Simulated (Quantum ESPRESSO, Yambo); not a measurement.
# AgBr (Bromargyrite): Bethe-Salpeter spectra with Yambo, part 2 of 3

Wanted: excitons and ε₂ of AgBr (Bromargyrite), with cost.

Quantum ESPRESSO 7.5 and Yambo 5.3.0; PBE and many-body steps on it, plane waves. Known limits of the many-body steps: not at the basis limit; d shell near the gap, gap tends to lie low; no spin-orbit coupling in some runs; coarse k mesh; bindings not settled in the k mesh.

So far. Step 4 (Screening and self-energy, 4×4×4 mesh, 127 bands …): The gap on the mesh goes from 0.68 eV to 2.04 eV, a correction of +1.36 eV. Step 5 (Empty states on the mesh, 4×4×4 mesh, 58 bands): On this mesh the gap is 0.591 eV.

## 7. Excitons

Light makes an electron and a hole together. The Bethe-Salpeter equation adds their screened attraction and their exchange, in a window of bands around the gap.

This step: Bethe-Salpeter equation on PBE with a scissors shift with spin-orbit coupling, plane waves, norm-conserving pseudopotentials.

bse3.in

```
optics
bss
bse
em1s
dipoles
rim_cut
RandQpts= 1000000
RandGvec= 1 RL
Chimod= "HARTREE"
BSKmod= "SEX"
BSEmod= "resonant"
BSSmod= "d"
BSENGexx= 20 Ry
BSENGBlk= 4 Ry
% BSEQptR
 1 | 1 |
%
% BSEBands
 33 | 38 |
%
% BEnRange
 0 | 6 | eV
%
% BDmRange
 0.1 | 0.1 | eV
%
BEnSteps= 121
% BLongDir
 1 | 0 | 0 |
%
% BndsRnXs
 19 | 58 |
%
NGsBlkXs= 4 Ry
% LongDrXs
 1 | 1 | 1 |
%
% KfnQP_E
 1.886 | 1.0 | 1.0 |
%
WRbsWF
FFTGvecs= 34 Ry
```

On the command line:

```console
$ OMP_NUM_THREADS=2 mpirun -n 2 yambo -F bse3.in -J bse3 -C bse3 > bse3.log
```

Log:

```text
 Yambo, version 5.3.0

 [02] CORE Variables Setup
 =========================

  [... cell, symmetries and grids as in the set-up ...]

  [02.05] Energies & Occupations
  ==============================

  [X] === General ===
  [X] Electronic Temperature                        :  0.000000  0.000000 [eV K]
  [X] Bosonic    Temperature                        :  0.000000  0.000000 [eV K]
  [X] Finite Temperature mode                       : no
  [X] El. density                                   :  0.74786E+24 [cm-3]
  [X] Fermi Level                                   :  9.486095 [eV]

  [X] === Gaps and Widths ===
  [X] Conduction Band Min                           :  0.591174 [eV]
  [X] Valence Band Max                              :  0.000000 [eV]
  [X] Filled Bands                                  :   36
  [X] Empty Bands                                   :   37   58
  [X] Direct Gap                                    :  2.366914 [eV]
  [X] Direct Gap localized at k                     :  1
  [X] Indirect Gap                                  :  0.591174 [eV]
  [X] Indirect Gap between kpts                     :  3  1
  [X] Last valence band width                       :  2.132397 [eV]
  [X] 1st conduction band width                     :  4.250498 [eV]

 [03] Transferred momenta grid and indexing
 ==========================================

 [BZ sampling] Q-grid is User defined and/or read from the database

 IBZ Q-points                                      :   8
 BZ  Q-points                                      :   64

 K/Q-points units:
 rlu = crystal or reduced units; cc = cartesian coordinates; iku = interal k-units

 Q [1]          [rlu]:  0.000000  0.000000  0.000000
 Q [2]          [rlu]:  0.87369E-17  0.87369E-17  0.25000
 Q [3]          [rlu]: -0.17474E-16 -0.17474E-16 -0.50000
 Q [4]          [rlu]:  0.37208E-17  0.25000      0.25000
 Q [5]          [rlu]:  0.80005E-17  0.25000      0.50000
 Q [6]          [rlu]: -0.17474E-16  0.25000     -0.25000
 Q [7]          [rlu]: -0.74416E-17 -0.50000     -0.50000
 Q [8]          [rlu]:  0.250000 -0.500000 -0.250000

  [03.01] X + BSE indexes
  =======================

   [03.01.01] Sigma indexes
   ========================

 [04] Coloumb potential Random Integration (RIM)
 ===============================================

  [04.01] RIM initialization
  ==========================

  * Diagonal components only detected *

  8 x (sBL volume)        :  0.095449 [a.u.]
  sBZ random points       :  1000000
  Points outside the sBZ  :   7968281
  RL volume               :  0.763589 [a.u.]
  Integrated volume       :  0.766629 [a.u.]

  [04.02] RIM integrals
  =====================

  Gamma point sphere radius             :  0.082897 [a.u.]
  Points outside the sphere             :   800476
  [Int_sBZ(q=0) 1/q^2]*(Vol_sBZ)^(-1/3) =:  7.776341
                                 should be <:  7.795600

  Summary of Coulomb integrals for non-metallic bands |Q|[au] RIM/Bare

  Q [1] 0.100000E-4 0.997530 * Q [2] 0.249326 1.068862
  Q [4] 0.287897 1.068048 * Q [6] 0.407147 1.029920
  Q [5] 0.477423 1.023247 * Q [3] 0.498652 1.020326
  Q [7] 0.575793 1.016898 * Q [8] 0.643756 1.013869

 [05] External/Internal QP corrections
 =====================================

 [QP_apply] Action to be applied: USER defined scissor

  [05.01]  QP corrections report
  ==============================

  [K+QP] === General ===
  [K+QP] Electronic Temperature                     :  0.000000  0.000000 [eV K]
  [K+QP] Bosonic    Temperature                     :  0.000000  0.000000 [eV K]
  [K+QP] Finite Temperature mode                    : no
  [K+QP] El. density                                :  0.74786E+24 [cm-3]
  [K+QP] Fermi Level                                :  0.000000 [eV]

  [K+QP] === Gaps and Widths ===
  [K+QP] Conduction Band Min                        :  2.477174 [eV]
  [K+QP] Valence Band Max                           :  0.000000 [eV]
  [K+QP] Filled Bands                               :   36
[...]

 [11] Game Over & Game summary
```

This step gave:

| Quantity | Value |
| --- | --- |
| transitions in the window | 512 |
| direct gap of the transition levels | 4.253 eV |
| lowest state | 3.873 eV |
| first strong exciton (over a fiftieth of the strongest listed) | 3.882 eV |
| binding of the lowest state below the direct gap | 0.3804 eV |
| Coulomb term of one mesh cell | 0.4297 eV |

The binding is 0.89 times the screened Coulomb term of one mesh cell (0.43 eV), so it is not shown settled.

The lowest state lies at 3.873 eV, 0.380 eV under the direct gap.

Lines within 3 meV are set at the lowest of them, and the highest group, which the list may cut short, is left out. Lines of the exciton spectrum (strongest = 100):

| position (eV) | lines merged | strength, relative |
| --- | --- | --- |
| 3.873 | 5 | 0.0 |
| 3.882 | 3 | 60 |
| 4.854 | 3 | 0.0 |
| 4.860 | 3 | 0.0 |
| 4.925 | 5 | 0.0 |
| 4.942 | 3 | 100 |

The ε₂ has structure finer than the step of the table below, so its rows give means over 0.2 eV, whole bins alone (the curve runs from 0 to 6 eV). Peaks (eV: height): BSE 3.90: 8.17, 4.95: 18.1, 5.90: 20.0; no electron-hole interaction 4.25: 6.04, 5.55: 14.9.

Field along x; broadening 0.1 eV; transition window only. Limits: finite bands, cutoff and mesh; d shell near the gap, gap tends to lie low; coarse k mesh; exciton not shown settled in the k mesh. Table of ε₂ by photon energy; means over each step:

| photon energy (eV) | BSE | no electron-hole interaction |
| --- | --- | --- |
| 0.2 | 0.0254 | 0.0200 |
| 0.4 | 0.0277 | 0.0216 |
| 0.6 | 0.0303 | 0.0234 |
| 0.8 | 0.0334 | 0.0254 |
| 1.0 | 0.0370 | 0.0278 |
| 1.2 | 0.0412 | 0.0304 |
| 1.4 | 0.0462 | 0.0335 |
| 1.6 | 0.0522 | 0.0372 |
| 1.8 | 0.0597 | 0.0415 |
| 2.0 | 0.0690 | 0.0466 |
| 2.2 | 0.0809 | 0.0529 |
| 2.4 | 0.0967 | 0.0607 |
| 2.6 | 0.118 | 0.0706 |
| 2.8 | 0.150 | 0.0836 |
| 3.0 | 0.200 | 0.101 |
| 3.2 | 0.291 | 0.127 |
| 3.4 | 0.493 | 0.168 |
| 3.6 | 1.19 | 0.241 |
| 3.8 | 5.25 | 0.411 |
| 4.0 | 4.28 | 1.05 |
| 4.2 | 1.30 | 4.32 |
| 4.4 | 1.15 | 2.48 |
| 4.6 | 1.99 | 0.872 |
| 4.8 | 7.16 | 0.810 |
| 5.0 | 16.9 | 1.28 |
| 5.2 | 9.67 | 3.60 |
| 5.4 | 3.85 | 11.5 |
| 5.6 | 3.16 | 12.3 |
| 5.8 | 10.3 | 5.42 |

## 8. Empty states on the mesh, 6×6×6 mesh, 58 bands

This step: Quantum ESPRESSO 7.5; DFT, PBE with spin-orbit coupling, plane waves, norm-conserving pseudopotentials.

pw.in

```
&control
  calculation = 'nscf'
  prefix = 'x'
  outdir = 'o'
  pseudo_dir = 'pseudo'
/
&system
  ibrav = 0
  nat = 2
  ntyp = 2
  ecutwfc = 76.0
  nbnd = 58
  force_symmorphic = .true.
  noncolin = .true.
  lspinorb = .true.
/
&electrons
  conv_thr = 1e-9
  electron_maxstep = 80
  diago_full_acc = .true.
  diago_thr_init = 5e-6
/
ATOMIC_SPECIES
  Ag 107.87 Ag.upf
  Br 79.904 Br.upf
CELL_PARAMETERS angstrom
  0.0000000000 2.8872500000 2.8872500000
  2.8872500000 0.0000000000 2.8872500000
  2.8872500000 2.8872500000 0.0000000000
ATOMIC_POSITIONS crystal
  Ag 0.0000000000 0.0000000000 0.0000000000
  Br 0.5000000000 0.5000000000 0.5000000000
K_POINTS automatic
  6 6 6 0 0 0
```

On the command line:

```console
$ OMP_NUM_THREADS=1 mpirun -n 4 pw.x -nk 4 -in pw.in > pw.out
```

Log:

```text
[banner, memory and clock lines left out]
Program PWSCF v.7.5 starts

     Atomic positions and unit cell read from directory:
     o/x.save/

     Message from routine setup:
     using ibrav=0 with symmetry is DISCOURAGED, use correct ibrav instead

     G-vector sticks info

     bravais-lattice index     =            0
     lattice parameter (alat)  =       7.7161  a.u.
     unit-cell volume          =     324.8477 (a.u.)^3
     number of atoms/cell      =            2
     number of atomic types    =            2
     number of electrons       =        36.00
[...]
26.7180  26.7180

          k = 0.1179 0.1179-0.1179 (  3632 PWs)   bands (ev):

[...]
28.2235  28.2235

          k = 0.2357 0.2357-0.2357 (  3633 PWs)   bands (ev):

[...]
16.7822  16.7822  16.9895  16.9895  20.7118  20.7118  21.4477  21.4477
    21.4536  21.4536  26.2346  26.2346  26.9587  26.9587  27.7708  27.7708
    27.8437  27.8438

          k =-0.3536-0.3536 0.3536 (  3648 PWs)   bands (ev):

     [... further k-points ...]

     highest occupied, lowest unoccupied level (ev):     9.4861   10.0773

     XML data file, pseudopotentials, collected wavefunctions
```

Run time: 11 s. Hardware: 4 MPI ranks; peak memory 0.38 GiB.

This step gave:

* gap: 0.5912 eV
* k of the valence top: 0, 0, -0.5
* k of the conduction bottom: 0, 0, 0
* least direct gap: 2.367 eV
* k points computed: 16
* lowest point of the top converged band, above the valence top: 17.23 eV

On this mesh the gap is 0.591 eV.

## 9. Conversion and set-up

This step: Yambo 5.3.0; conversion and set-up on PBE with spin-orbit coupling, plane waves, norm-conserving pseudopotentials.

On the command line:

```console
$ (cd o/x.save; p2y > p2y.log; mv SAVE ../..); yambo > setup.log
```

Log:

```text
 Yambo, version 5.3.0

 [02] CORE Variables Setup
 =========================

  [02.01] Unit cells
  ==================

  Cell kind             :  FCC
  Atoms in the cell     :  Ag  Br
  number of Ag atoms    :  1
  number of Br atoms    :  1

  List of atomic masses
  Mass of Ag    :  107.8700
  Mass of Br    :  79.90400

  List of atomic coordinates    : [cc]
  Ag1       :  0.000000  0.000000  0.000000  order 1
  Br1       :  5.456112  5.456112  5.456112  order 2

  Alat factors          :  5.456112  5.456112  5.456112 [a.u.]
  Direct lattice volume :  324.8477 [a.u.]
[...]
Q [ 1]         [rlu]:  0.000000  0.000000  0.000000
 Q [ 2]         [rlu]: -0.52541E-17 -0.52541E-17  0.16667
 Q [ 3]         [rlu]: -0.10508E-16 -0.10508E-16  0.33333
[...]
Q [ 8]         [rlu]: -0.17474E-16  0.16667     -0.33333
 Q [ 9]         [rlu]:  0.10508E-16  0.16667     -0.16667
 Q [10]         [rlu]: -0.19141E-16  0.33333      0.33333
     [... 4 further rows ...]
 Q [15]         [rlu]:  0.166667  0.333333 -0.333333
 Q [16]         [rlu]:  0.166667 -0.500000 -0.333333

  [03.01] X indexes
  =================

   [03.01.01] Sigma indexes
   ========================

 [06] Game Over & Game summary
```

## 10. k mesh (6×6×6)

This step: Bethe-Salpeter equation on PBE with a scissors shift with spin-orbit coupling, plane waves, norm-conserving pseudopotentials.

bse5.in is the same as bse3.in of step 7.

On the command line:

```console
$ OMP_NUM_THREADS=2 mpirun -n 2 yambo -F bse5.in -J bse5 -C bse5 > bse5.log
```

Log:

```text
 Yambo, version 5.3.0

 [02] CORE Variables Setup
 =========================

  [... cell, symmetries and grids as in the set-up ...]

  [02.05] Energies & Occupations
  ==============================

  [X] === General ===
  [X] Electronic Temperature                        :  0.000000  0.000000 [eV K]
  [X] Bosonic    Temperature                        :  0.000000  0.000000 [eV K]
  [X] Finite Temperature mode                       : no
  [X] El. density                                   :  0.74786E+24 [cm-3]
  [X] Fermi Level                                   :  9.486096 [eV]

  [X] === Gaps and Widths ===
  [X] Conduction Band Min                           :  0.591174 [eV]
  [X] Valence Band Max                              :  0.000000 [eV]
  [X] Filled Bands                                  :   36
  [X] Empty Bands                                   :   37   58
  [X] Direct Gap                                    :  2.366914 [eV]
  [X] Direct Gap localized at k                     :  1
  [X] Indirect Gap                                  :  0.591174 [eV]
  [X] Indirect Gap between kpts                     :   4   1
  [X] Last valence band width                       :  2.132397 [eV]
  [X] 1st conduction band width                     :  3.978461 [eV]

 [03] Transferred momenta grid and indexing
 ==========================================

 [BZ sampling] Q-grid is User defined and/or read from the database

 IBZ Q-points                                      :  16
 BZ  Q-points                                      :  216

 K/Q-points units:
 rlu = crystal or reduced units; cc = cartesian coordinates; iku = interal k-units

 Q [ 1]         [rlu]:  0.000000  0.000000  0.000000
 Q [ 2]         [rlu]: -0.52541E-17 -0.52541E-17  0.16667
[...]
X matrix size                                    :   65
  X band range                                     :   19   58
  X e/h energy range                               : -1.000000 -1.000000 [eV]
  X Time ordering                                  : T
  X Hxc Kernel                                     : HARTREE
  X Drude frequency                                :  0.000000  0.000000
  X poles                                          :  100.0000 [o/o]
  RL vectors in the sum                            :  1139
  [r,Vnl] included                                 : yes
  Field direction                                  :  0.577350E-5  0.577350E-5  0.577350E-5
  BZ energy Double Grid                            : no
  BZ energy DbGd points                            : 0
  BZ Q point size factor                           : -1.000000
  X Optical Averaged directions                    : none

 [08] Bethe Salpeter Equation driver
 ===================================

  [08.01] Bethe Salpeter Equation @q1
  ===================================

   [08.01.01] Transition pre-analysis @q1
   ======================================

   [08.01.02] Transition Groups build-up @q1
   =========================================

   [BSK] Transition groups (total):   32
   [BSK] Size (resonant):  1728
   [BSK]         (total):  1728
   [BSK] N. of matrices :  1

   [08.01.03] Loading Dipoles @q1
   ==============================

   [08.01.04] Independent Particles properties @q1
   ===============================================

   ==========================================================

   [BSE] Exchange components :   537
   [BSE] Correlation components :    65   385

    [08.01.05.01] Screened interaction header I/O
    =============================================

    [08.01.05.02] Main kernel loop
    ==============================

    [08.01.05.03] Wave-Function Phases
    ==================================

    [BSE] WF phases found       :  28.25521 [o/o]

   [08.01.06] BSE solver(s) @q1
   ============================

   [08.01.07] Diago Solver @q1
   ===========================

 [11] Game Over & Game summary
```

Numbers from this step:

| Item | Value |
| --- | --- |
| transitions in the window | 1728 |
| direct gap of the transition levels | 4.253 eV |
| lowest state | 3.968 eV |
| first strong exciton (over a fiftieth of the strongest listed) | 3.972 eV |
| binding of the lowest state below the direct gap | 0.2846 eV |
| Coulomb term of one mesh cell | 0.3218 eV |

The binding is 0.88 times the screened Coulomb term of one mesh cell (0.32 eV), so it is not shown settled.

The lowest state lies at 3.968 eV, 0.285 eV under the direct gap.

The ε₂ has structure finer than the step of the table below, so its rows give means over 0.25 eV, whole bins alone (the curve runs from 0 to 6 eV). Peaks (eV: height): BSE 3.950: 3.14, 4.600: 7.60, 5.250: 11.2, 5.700: 13.2; no electron-hole interaction 4.250: 1.97, 4.950: 4.69, 5.600: 7.86.

Field along x; broadening 0.1 eV; transition window only. Limits: finite bands, cutoff and mesh; d shell near the gap, gap tends to lie low; exciton not shown settled in the k mesh. ε₂ against photon energy; means over each step:

| photon energy (eV) | BSE | no electron-hole interaction |
| --- | --- | --- |
| 0.25 | 0.0217 | 0.0172 |
| 0.50 | 0.0240 | 0.0188 |
| 0.75 | 0.0269 | 0.0207 |
| 1.00 | 0.0302 | 0.0230 |
| 1.25 | 0.0343 | 0.0256 |
| 1.50 | 0.0392 | 0.0288 |
| 1.75 | 0.0454 | 0.0326 |
| 2.00 | 0.0533 | 0.0372 |
| 2.25 | 0.0636 | 0.0430 |
| 2.50 | 0.0776 | 0.0504 |
| 2.75 | 0.0976 | 0.0601 |
| 3.00 | 0.128 | 0.0735 |
| 3.25 | 0.182 | 0.0932 |
| 3.50 | 0.305 | 0.126 |
| 3.75 | 0.881 | 0.193 |
| 4.00 | 2.41 | 0.459 |
| 4.25 | 1.30 | 1.46 |
| 4.50 | 4.24 | 0.766 |
| 4.75 | 6.45 | 1.66 |
| 5.00 | 4.42 | 4.18 |
| 5.25 | 9.18 | 2.84 |
| 5.50 | 8.03 | 5.52 |
| 5.75 | 10.5 | 6.60 |

(Part 2 of 3 ends here.)

[Paths, hosts, dates, memory and timing lines, banners, echoed tables and standing remarks are left out of the program output.]

[Logs are printed without paths, hosts, clocks, repeated set-up lines and the standing remarks that a program may print on its own settings, such as how far it seeks lower states.]

[Runs of the session that timed out or met a known fault of the program may be left out.]

[Hosts, paths, dates, database ids (printed as entryN), source tags and the programs' standing remarks are cut or masked in the printed files.]
